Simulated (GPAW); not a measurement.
## SrO: what the settings do to the optical spectrum

How far do the settings move the optical read-outs of SrO? The cell comes from an older database entry, whose edges can differ from later determinations, mostly by under a per cent.

Program: GPAW 26.7.0. Level of theory: DFT, PBE, plane-wave PAW (GPAW data sets), scalar-relativistic, RPA, optical limit. Results are calculated unless marked as measured.

This is a report of a sequence of runs, with most program output left out.

The database entry behind the starting cell differs from later determinations by our own check (about 0.5 % short), so it need not match the best structure at ambient conditions.

## Step 1: The starting structure

The structure is cubic, space group Fm-3m (No. 225). Conventional cell: a = 5.133 Å, b = 5.133 Å, c = 5.133 Å, α = 90.00°, β = 90.00°, γ = 90.00°. Sr has 6 O at 2.57 Å nearest. O has 6 Sr at 2.57 Å nearest. Farther neighbours and most contacts between anions are not listed.

## Step 2: Ground state

First the ground state: is it a metal or has it a gap?

This step: DFT, PBE, plane-wave PAW (GPAW data sets), scalar-relativistic, ground state (GPAW 26.7.0).

gs.py

```python
from ase import Atoms
from ase.dft.bandgap import bandgap
from gpaw import GPAW, PW, FermiDirac

atoms = Atoms(['Sr', 'O'],
              cell=[[0.000000000000, 2.566300000000, 2.566300000000],
                    [2.566300000000, 0.000000000000, 2.566300000000],
                    [2.566300000000, 2.566300000000, 0.000000000000]],
              scaled_positions=[[0.500000000000, 0.500000000000, 0.500000000000],
                                [0.000000000000, 0.000000000000, 0.000000000000]],
              pbc=[True, True, True])
atoms.calc = GPAW(mode=PW(500), xc='PBE', kpts={'size': (8, 8, 8), 'gamma': True},
                  occupations=FermiDirac(0.05), maxiter=150, txt='gs.txt')
print('energy (eV)', atoms.get_potential_energy())
print('Fermi level (eV)', atoms.calc.get_fermi_level())
print('valence electrons', atoms.calc.get_number_of_electrons())
print('gap (eV)', bandgap(atoms.calc, output=None)[0])
print('direct gap (eV)', bandgap(atoms.calc, direct=True, output=None)[0])
atoms.calc.write('gs.gpw')
```

Started as:

```sh
OMP_NUM_THREADS=1 python gs.py
```

It took 4.6 s on 1 thread of Arm Neoverse V2, shared host; peak memory 0.13 GiB.

This step gave:

| Quantity | Value |
| --- | --- |
| energy | -11.87 eV |
| Fermi energy | 6.178 eV |
| gap on the k-mesh | 3.362 eV |
| direct gap on the mesh | 3.424 eV |
| electrons | 16 |

There is a gap, 3.36 eV on this mesh (points off the mesh can give less), so no carriers' term is needed.

## Step 3: Bands for the response

At the fixed density, many empty bands are solved on the mesh of the response, since the spectrum sums over them.

This step: DFT, PBE, plane-wave PAW (GPAW data sets), scalar-relativistic, bands at fixed density (GPAW 26.7.0).

nscf.py

```python
from ase.dft.bandgap import bandgap
from gpaw import GPAW, FermiDirac

calc = GPAW('gs.gpw').fixed_density(kpts={'size': (12, 12, 12), 'gamma': True}, nbands=41, convergence={'bands': 35},
                                    occupations=FermiDirac(0.001), txt='nscf.txt')
print('gap (eV)', bandgap(calc, output=None)[0])
print('direct gap (eV)', bandgap(calc, direct=True, output=None)[0])
print('top band over the Fermi level (eV)', min(calc.get_eigenvalues(kpt=k)[34] for k in range(len(calc.get_ibz_k_points()))) - calc.get_fermi_level())
calc.write('full.gpw', mode='all')
```

Started as:

```sh
OMP_NUM_THREADS=1 python nscf.py
```

Run time: 45 s. Hardware: 1 thread; peak memory 0.19 GiB.

## Step 4: Dielectric function, RPA

Local fields let the induced charge screen the field inside the cell, which as a rule lowers ε, most along directions where the density is uneven.

This step: DFT, PBE, plane-wave PAW (GPAW data sets), scalar-relativistic, RPA, optical limit (GPAW 26.7.0).

df.py

```python
from gpaw.response.df import DielectricFunction

df = DielectricFunction('full.gpw', frequencies={'type': 'nonlinear', 'domega0': 0.03, 'omega2': 8},
                        ecut=50,
                        eta=0.15,
                        nbands=35,
                        txt='df.txt')
for direction in ['x']:
    df.get_dielectric_function(xc='RPA', direction=direction, filename=f'df_{direction}.csv')
```

Started as:

```sh
OMP_NUM_THREADS=1 python df.py
```

It took 6.4 s on 1 thread; peak memory 0.22 GiB.

Numbers from this step:

```
electronic dielectric constant ε∞, mean over x, y and z (by symmetry where fewer were run) : 3.581
main peak of Im epsilon, first axis                                                        : 9.378 eV
```

Values under the direct gap are tails of Lorentzian lines. Table of Im ε, E ∥ x by photon energy; read off at these points:

| photon energy (eV) | Im ε, E ∥ x |
| --- | --- |
| 0.00 | 0 |
| 0.50 | 0.00707 |
| 1.00 | 0.0149 |
| 1.50 | 0.0245 |
| 2.00 | 0.0379 |
| 2.50 | 0.0603 |
| 3.00 | 0.114 |
| 3.50 | 0.438 |
| 4.00 | 1.14 |
| 4.50 | 1.86 |
| 5.00 | 1.80 |
| 5.50 | 1.94 |
| 6.00 | 2.59 |
| 6.50 | 2.65 |
| 7.00 | 2.94 |
| 7.50 | 3.50 |
| 7.61 | 3.63 |
| 8.00 | 3.54 |
| 8.50 | 2.87 |
| 9.00 | 3.36 |
| 9.35 | 4.87 |
| 9.50 | 4.65 |
| 10.00 | 3.50 |
| 10.50 | 2.95 |
| 11.00 | 2.27 |
| 11.50 | 1.69 |
| 12.00 | 1.22 |
| 12.50 | 0.809 |
| 13.00 | 0.745 |
| 13.43 | 1.60 |
| 13.50 | 1.58 |

## Step 5: Scissors of 0.4 eV

A scissors shift moves all empty bands up rigidly, as a cheap stand-in for the quasiparticle correction.

Edit df.py of step 4 so:

```diff
@@ -6,2 +6,3 @@
                         nbands=35,
+                        eshift=0.4,
                         txt='df.txt')
```

Started as:

```sh
OMP_NUM_THREADS=1 python df.py
```

Run time: 6.3 s. Hardware: 1 thread; peak memory 0.22 GiB.

Numbers from this step:

```
electronic dielectric constant ε∞, mean over x, y and z (by symmetry where fewer were run) : 3.466
main peak of Im epsilon, first axis                                                        : 9.778 eV
```

The runs together. Im ε against photon energy; read off at these points:

| photon energy (eV) | base run | scissors of 0.4 eV |
| --- | --- | --- |
| 0.00 | 0 | 0 |
| 0.50 | 0.00707 | 0.00579 |
| 1.00 | 0.0149 | 0.0121 |
| 1.50 | 0.0245 | 0.0195 |
| 2.00 | 0.0379 | 0.0292 |
| 2.50 | 0.0603 | 0.0435 |
| 3.00 | 0.114 | 0.0688 |
| 3.50 | 0.438 | 0.139 |
| 4.00 | 1.14 | 0.578 |
| 4.50 | 1.86 | 1.15 |
| 5.00 | 1.80 | 1.80 |
| 5.50 | 1.94 | 2.03 |
| 6.00 | 2.59 | 2.06 |
| 6.50 | 2.65 | 2.53 |
| 7.00 | 2.94 | 2.81 |
| 7.50 | 3.50 | 3.04 |
| 7.61 | 3.63 | 3.07 |
| 8.00 | 3.54 | 3.62 |
| 8.50 | 2.87 | 3.51 |
| 9.00 | 3.36 | 2.72 |
| 9.35 | 4.87 | 3.26 |
| 9.50 | 4.65 | 3.63 |
| 9.75 | 3.78 | 4.87 |
| 10.00 | 3.50 | 4.29 |
| 10.50 | 2.95 | 3.33 |
| 11.00 | 2.27 | 2.75 |
| 11.50 | 1.69 | 2.19 |
| 12.00 | 1.22 | 1.57 |
| 12.50 | 0.809 | 1.10 |
| 13.00 | 0.745 | 0.775 |
| 13.43 | 1.60 | 0.771 |
| 13.50 | 1.58 | 0.853 |

ε∞ goes from 3.58 to 3.47 and the main peak goes from 9.38 to 9.78 eV, at about the same cost with the bands' step included (this step alone took 6.3 s, against 6.4 s).

## Step 6: Scissors of 0.8 eV

The gap is opened by hand; the transitions move up and the static response falls.

Edit df.py of step 5 so:

```diff
@@ -6,3 +6,3 @@
                         nbands=35,
-                        eshift=0.4,
+                        eshift=0.8,
                         txt='df.txt')
```

Started as:

```sh
OMP_NUM_THREADS=1 python df.py
```

Run time: 6.3 s. Hardware: 1 thread; peak memory 0.22 GiB.

This step gave:

* electronic dielectric constant ε∞, mean over x, y and z (by symmetry where fewer were run): 3.364
* main peak of Im epsilon, first axis: 10.18 eV

The runs together. The Im ε by photon energy; read off at these points:

| photon energy (eV) | base run | scissors of 0.8 eV |
| --- | --- | --- |
| 0.00 | 0 | 0 |
| 0.50 | 0.00707 | 0.00483 |
| 1.00 | 0.0149 | 0.0100 |
| 1.50 | 0.0245 | 0.0160 |
| 2.00 | 0.0379 | 0.0234 |
| 2.50 | 0.0603 | 0.0334 |
| 3.00 | 0.114 | 0.0489 |
| 3.50 | 0.438 | 0.0782 |
| 4.00 | 1.14 | 0.176 |
| 4.50 | 1.86 | 0.739 |
| 5.00 | 1.80 | 1.07 |
| 5.50 | 1.94 | 1.53 |
| 6.00 | 2.59 | 2.23 |
| 6.50 | 2.65 | 2.22 |
| 7.00 | 2.94 | 2.41 |
| 7.50 | 3.50 | 2.78 |
| 7.61 | 3.63 | 2.81 |
| 8.00 | 3.54 | 3.07 |
| 8.50 | 2.87 | 3.50 |
| 9.00 | 3.36 | 3.41 |
| 9.35 | 4.87 | 2.79 |
| 9.50 | 4.65 | 2.70 |
| 10.00 | 3.50 | 4.16 |
| 10.17 | 3.20 | 4.89 |
| 10.50 | 2.95 | 3.91 |
| 11.00 | 2.27 | 3.17 |
| 11.50 | 1.69 | 2.56 |
| 12.00 | 1.22 | 2.07 |
| 12.50 | 0.809 | 1.56 |
| 13.00 | 0.745 | 1.02 |
| 13.43 | 1.60 | 0.763 |
| 13.50 | 1.58 | 0.726 |

ε∞ goes from 3.58 to 3.36 and the main peak goes from 9.38 to 10.2 eV, at about the same cost with the bands' step included (this step alone took 6.3 s, against 6.4 s).

## Step 7: Scissors of 1.2 eV

Edit df.py of step 6 so:

```diff
@@ -6,3 +6,3 @@
                         nbands=35,
-                        eshift=0.8,
+                        eshift=1.2,
                         txt='df.txt')
```

Started as:

```sh
OMP_NUM_THREADS=1 python df.py
```

The job ended after 6.3 s (1 thread; peak memory 0.22 GiB).

Numbers from this step:

```
electronic dielectric constant ε∞, mean over x, y and z (by symmetry where fewer were run) : 3.271
main peak of Im epsilon, first axis                                                        : 10.59 eV
```

The runs together. Table of Im ε by photon energy; read off at these points:

| photon energy (eV) | base run | scissors of 1.2 eV |
| --- | --- | --- |
| 0.00 | 0 | 0 |
| 0.50 | 0.00707 | 0.00408 |
| 1.00 | 0.0149 | 0.00841 |
| 1.50 | 0.0245 | 0.0133 |
| 2.00 | 0.0379 | 0.0192 |
| 2.50 | 0.0603 | 0.0267 |
| 3.00 | 0.114 | 0.0374 |
| 3.50 | 0.438 | 0.0544 |
| 4.00 | 1.14 | 0.0891 |
| 4.50 | 1.86 | 0.237 |
| 5.00 | 1.80 | 0.847 |
| 5.50 | 1.94 | 1.16 |
| 6.00 | 2.59 | 1.51 |
| 6.50 | 2.65 | 2.08 |
| 7.00 | 2.94 | 2.39 |
| 7.50 | 3.50 | 2.33 |
| 7.61 | 3.63 | 2.43 |
| 8.00 | 3.54 | 2.81 |
| 8.50 | 2.87 | 3.19 |
| 9.00 | 3.36 | 3.29 |
| 9.35 | 4.87 | 3.47 |
| 9.50 | 4.65 | 3.23 |
| 10.00 | 3.50 | 2.87 |
| 10.50 | 2.95 | 4.70 |
| 10.59 | 2.77 | 4.92 |
| 11.00 | 2.27 | 3.75 |
| 11.50 | 1.69 | 3.09 |
| 12.00 | 1.22 | 2.41 |
| 12.50 | 0.809 | 2.02 |
| 13.00 | 0.745 | 1.51 |
| 13.43 | 1.60 | 0.998 |
| 13.50 | 1.58 | 0.941 |

ε∞ goes from 3.58 to 3.27 and the main peak goes from 9.38 to 10.6 eV, at about the same cost with the bands' step included (this step alone took 6.3 s, against 6.4 s).

## Step 8: Scissors of 1.6 eV

Edit df.py of step 7 so:

```diff
@@ -6,3 +6,3 @@
                         nbands=35,
-                        eshift=1.2,
+                        eshift=1.6,
                         txt='df.txt')
```

Started as:

```sh
OMP_NUM_THREADS=1 python df.py
```

It took 6.4 s on 1 thread; peak memory 0.22 GiB.

Numbers from this step:

| Property | Result |
| --- | --- |
| electronic dielectric constant ε∞, mean over x, y and z (by symmetry where fewer were run) | 3.188 |
| main peak of Im epsilon, first axis | 10.98 eV |

The runs together. The Im ε by photon energy; read off at these points:

| photon energy (eV) | base run | scissors of 1.6 eV |
| --- | --- | --- |
| 0.00 | 0 | 0 |
| 0.50 | 0.00707 | 0.00349 |
| 1.00 | 0.0149 | 0.00717 |
| 1.50 | 0.0245 | 0.0112 |
| 2.00 | 0.0379 | 0.0160 |
| 2.50 | 0.0603 | 0.0219 |
| 3.00 | 0.114 | 0.0298 |
| 3.50 | 0.438 | 0.0412 |
| 4.00 | 1.14 | 0.0603 |
| 4.50 | 1.86 | 0.102 |
| 5.00 | 1.80 | 0.331 |
| 5.50 | 1.94 | 0.962 |
| 6.00 | 2.59 | 1.51 |
| 6.50 | 2.65 | 1.69 |
| 7.00 | 2.94 | 1.92 |
| 7.50 | 3.50 | 2.53 |
| 7.61 | 3.63 | 2.60 |
| 8.00 | 3.54 | 2.43 |
| 8.50 | 2.87 | 2.90 |
| 9.00 | 3.36 | 3.36 |
| 9.35 | 4.87 | 3.37 |
| 9.50 | 4.65 | 3.38 |
| 10.00 | 3.50 | 3.05 |
| 10.50 | 2.95 | 3.13 |
| 11.00 | 2.27 | 4.85 |
| 11.50 | 1.69 | 3.68 |
| 12.00 | 1.22 | 3.06 |
| 12.50 | 0.809 | 2.30 |
| 13.00 | 0.745 | 1.90 |
| 13.43 | 1.60 | 1.48 |
| 13.50 | 1.58 | 1.37 |

ε∞ goes from 3.58 to 3.19 and the main peak goes from 9.38 to 11.0 eV, at about the same cost with the bands' step included (this step alone took 6.4 s, against 6.4 s).

## Step 9: Scissors of 2 eV

Edit df.py of step 8 so:

```diff
@@ -6,3 +6,3 @@
                         nbands=35,
-                        eshift=1.6,
+                        eshift=2.0,
                         txt='df.txt')
```

Started as:

```sh
OMP_NUM_THREADS=1 python df.py
```

Run time: 6.3 s. Hardware: 1 thread; peak memory 0.22 GiB.

Numbers from this step:

```
electronic dielectric constant ε∞, mean over x, y and z (by symmetry where fewer were run) : 3.110
main peak of Im epsilon, first axis                                                        : 11.39 eV
```

The runs together. Im ε against photon energy; read off at these points:

| photon energy (eV) | base run | scissors of 2 eV |
| --- | --- | --- |
| 0.000 | 0 | 0 |
| 0.250 | 0.00349 | 0.00150 |
| 0.500 | 0.00707 | 0.00302 |
| 0.750 | 0.0108 | 0.00457 |
| 1.000 | 0.0149 | 0.00618 |
| 1.250 | 0.0194 | 0.00785 |
| 1.500 | 0.0245 | 0.00963 |
| 1.750 | 0.0306 | 0.0115 |
| 2.000 | 0.0379 | 0.0136 |
| 2.250 | 0.0474 | 0.0158 |
| 2.500 | 0.0603 | 0.0184 |
| 2.750 | 0.0797 | 0.0212 |
| 3.000 | 0.114 | 0.0244 |
| 3.250 | 0.198 | 0.0282 |
| 3.500 | 0.438 | 0.0327 |
| 3.750 | 0.797 | 0.0382 |
| 4.000 | 1.14 | 0.0451 |
| 4.250 | 1.08 | 0.0541 |
| 4.500 | 1.86 | 0.0666 |
| 4.750 | 1.46 | 0.0857 |
| 5.000 | 1.80 | 0.120 |
| 5.250 | 2.18 | 0.205 |
| 5.500 | 1.94 | 0.445 |
| 5.750 | 2.30 | 0.805 |
| 6.000 | 2.59 | 1.15 |
| 6.250 | 2.34 | 1.09 |
| 6.500 | 2.65 | 1.86 |
| 6.750 | 2.76 | 1.49 |
| 7.000 | 2.94 | 1.81 |
| 7.250 | 3.11 | 2.19 |
| 7.500 | 3.50 | 1.95 |
| 7.612 | 3.63 | 2.09 |
| 7.750 | 3.37 | 2.32 |
| 8.000 | 3.54 | 2.59 |
| 8.250 | 3.33 | 2.36 |
| 8.500 | 2.87 | 2.66 |
| 8.750 | 2.76 | 2.78 |
| 9.000 | 3.36 | 2.96 |
| 9.250 | 4.45 | 3.13 |
| 9.350 | 4.87 | 3.29 |
| 9.500 | 4.65 | 3.52 |
| 9.750 | 3.78 | 3.37 |
| 10.000 | 3.50 | 3.55 |
| 10.250 | 3.11 | 3.34 |
| 10.500 | 2.95 | 2.88 |
| 10.750 | 2.48 | 2.77 |
| 11.000 | 2.27 | 3.37 |
| 11.250 | 2.04 | 4.46 |
| 11.403 | 1.89 | 4.88 |
| 11.500 | 1.69 | 4.66 |
| 11.750 | 1.53 | 3.82 |
| 12.000 | 1.22 | 3.51 |
| 12.250 | 0.974 | 3.12 |
| 12.500 | 0.809 | 2.97 |
| 12.750 | 0.702 | 2.49 |
| 13.000 | 0.745 | 2.27 |
| 13.250 | 1.20 | 2.05 |
| 13.425 | 1.60 | 1.85 |
| 13.500 | 1.58 | 1.69 |
| 13.750 | 1.51 | 1.54 |

ε∞ goes from 3.58 to 3.11 and the main peak goes from 9.38 to 11.4 eV, at about the same cost with the bands' step included (this step alone took 6.3 s, against 6.4 s).

## Step 10: The ladder

Times include the step that made the bands; memory is that of the last step alone.

Times are for 1 thread of Arm Neoverse V2, shared host. The runs compared:

| no. | run | electronic dielectric constant ε∞, mean over x, y and z (by symmetry where fewer were run) | main peak of Im epsilon, first axis (eV) | time | memory (GiB) |
| --- | --- | --- | --- | --- | --- |
| 1 | dielectric function, RPA | 3.581 | 9.378 | 51 s | 0.22 |
| 2 | scissors of 0.4 eV | 3.466 | 9.778 | 51 s | 0.22 |
| 3 | scissors of 0.8 eV | 3.364 | 10.18 | 51 s | 0.22 |
| 4 | scissors of 1.2 eV | 3.271 | 10.59 | 51 s | 0.22 |
| 5 | scissors of 1.6 eV | 3.188 | 10.98 | 51 s | 0.22 |
| 6 | scissors of 2 eV | 3.110 | 11.39 | 51 s | 0.22 |

## Step 11: What came out

* electronic dielectric constant ε∞, mean over x, y and z (by symmetry where fewer were run) (RPA): 3.58
* main peak of Im epsilon, first axis: 9.38 eV

ε∞ moves most in “scissors of 2 eV” (-13 %), “scissors of 1.6 eV” (-11 %) and “scissors of 1.2 eV” (-9 %). On the mesh the gap is 3.36 eV and the least direct gap 3.42 eV, so on this mesh the band edges lie at different points. Across the runs of step 10 the electronic dielectric constant ε∞, mean over x, y and z (by symmetry where fewer were run) runs from 3.11 (scissors of 2 eV) to 3.58 (dielectric function, RPA). Excitons and phonon-assisted transitions are missing; PBE gaps are as a rule too small, which pulls the onset down and ε∞ up. The sum runs over mesh points, so small or evenly spaced maxima can still be ripples of the mesh. In this version of GPAW the matrix elements of the optical limit are incomplete, which can lower ε − 1 by up to a tenth where first-row anions or d states rule, and shift it by more in d metals.

[Machine, clock and banner lines and Python warnings are left out of the logs.]

[Logs are printed without paths, hosts, clocks, repeated set-up lines and the standing remarks that a program may print on its own settings, such as how far it seeks lower states.]

[Hosts, paths, dates, database ids (printed as entryN), source tags and the programs' standing remarks are cut or masked in the printed files.]
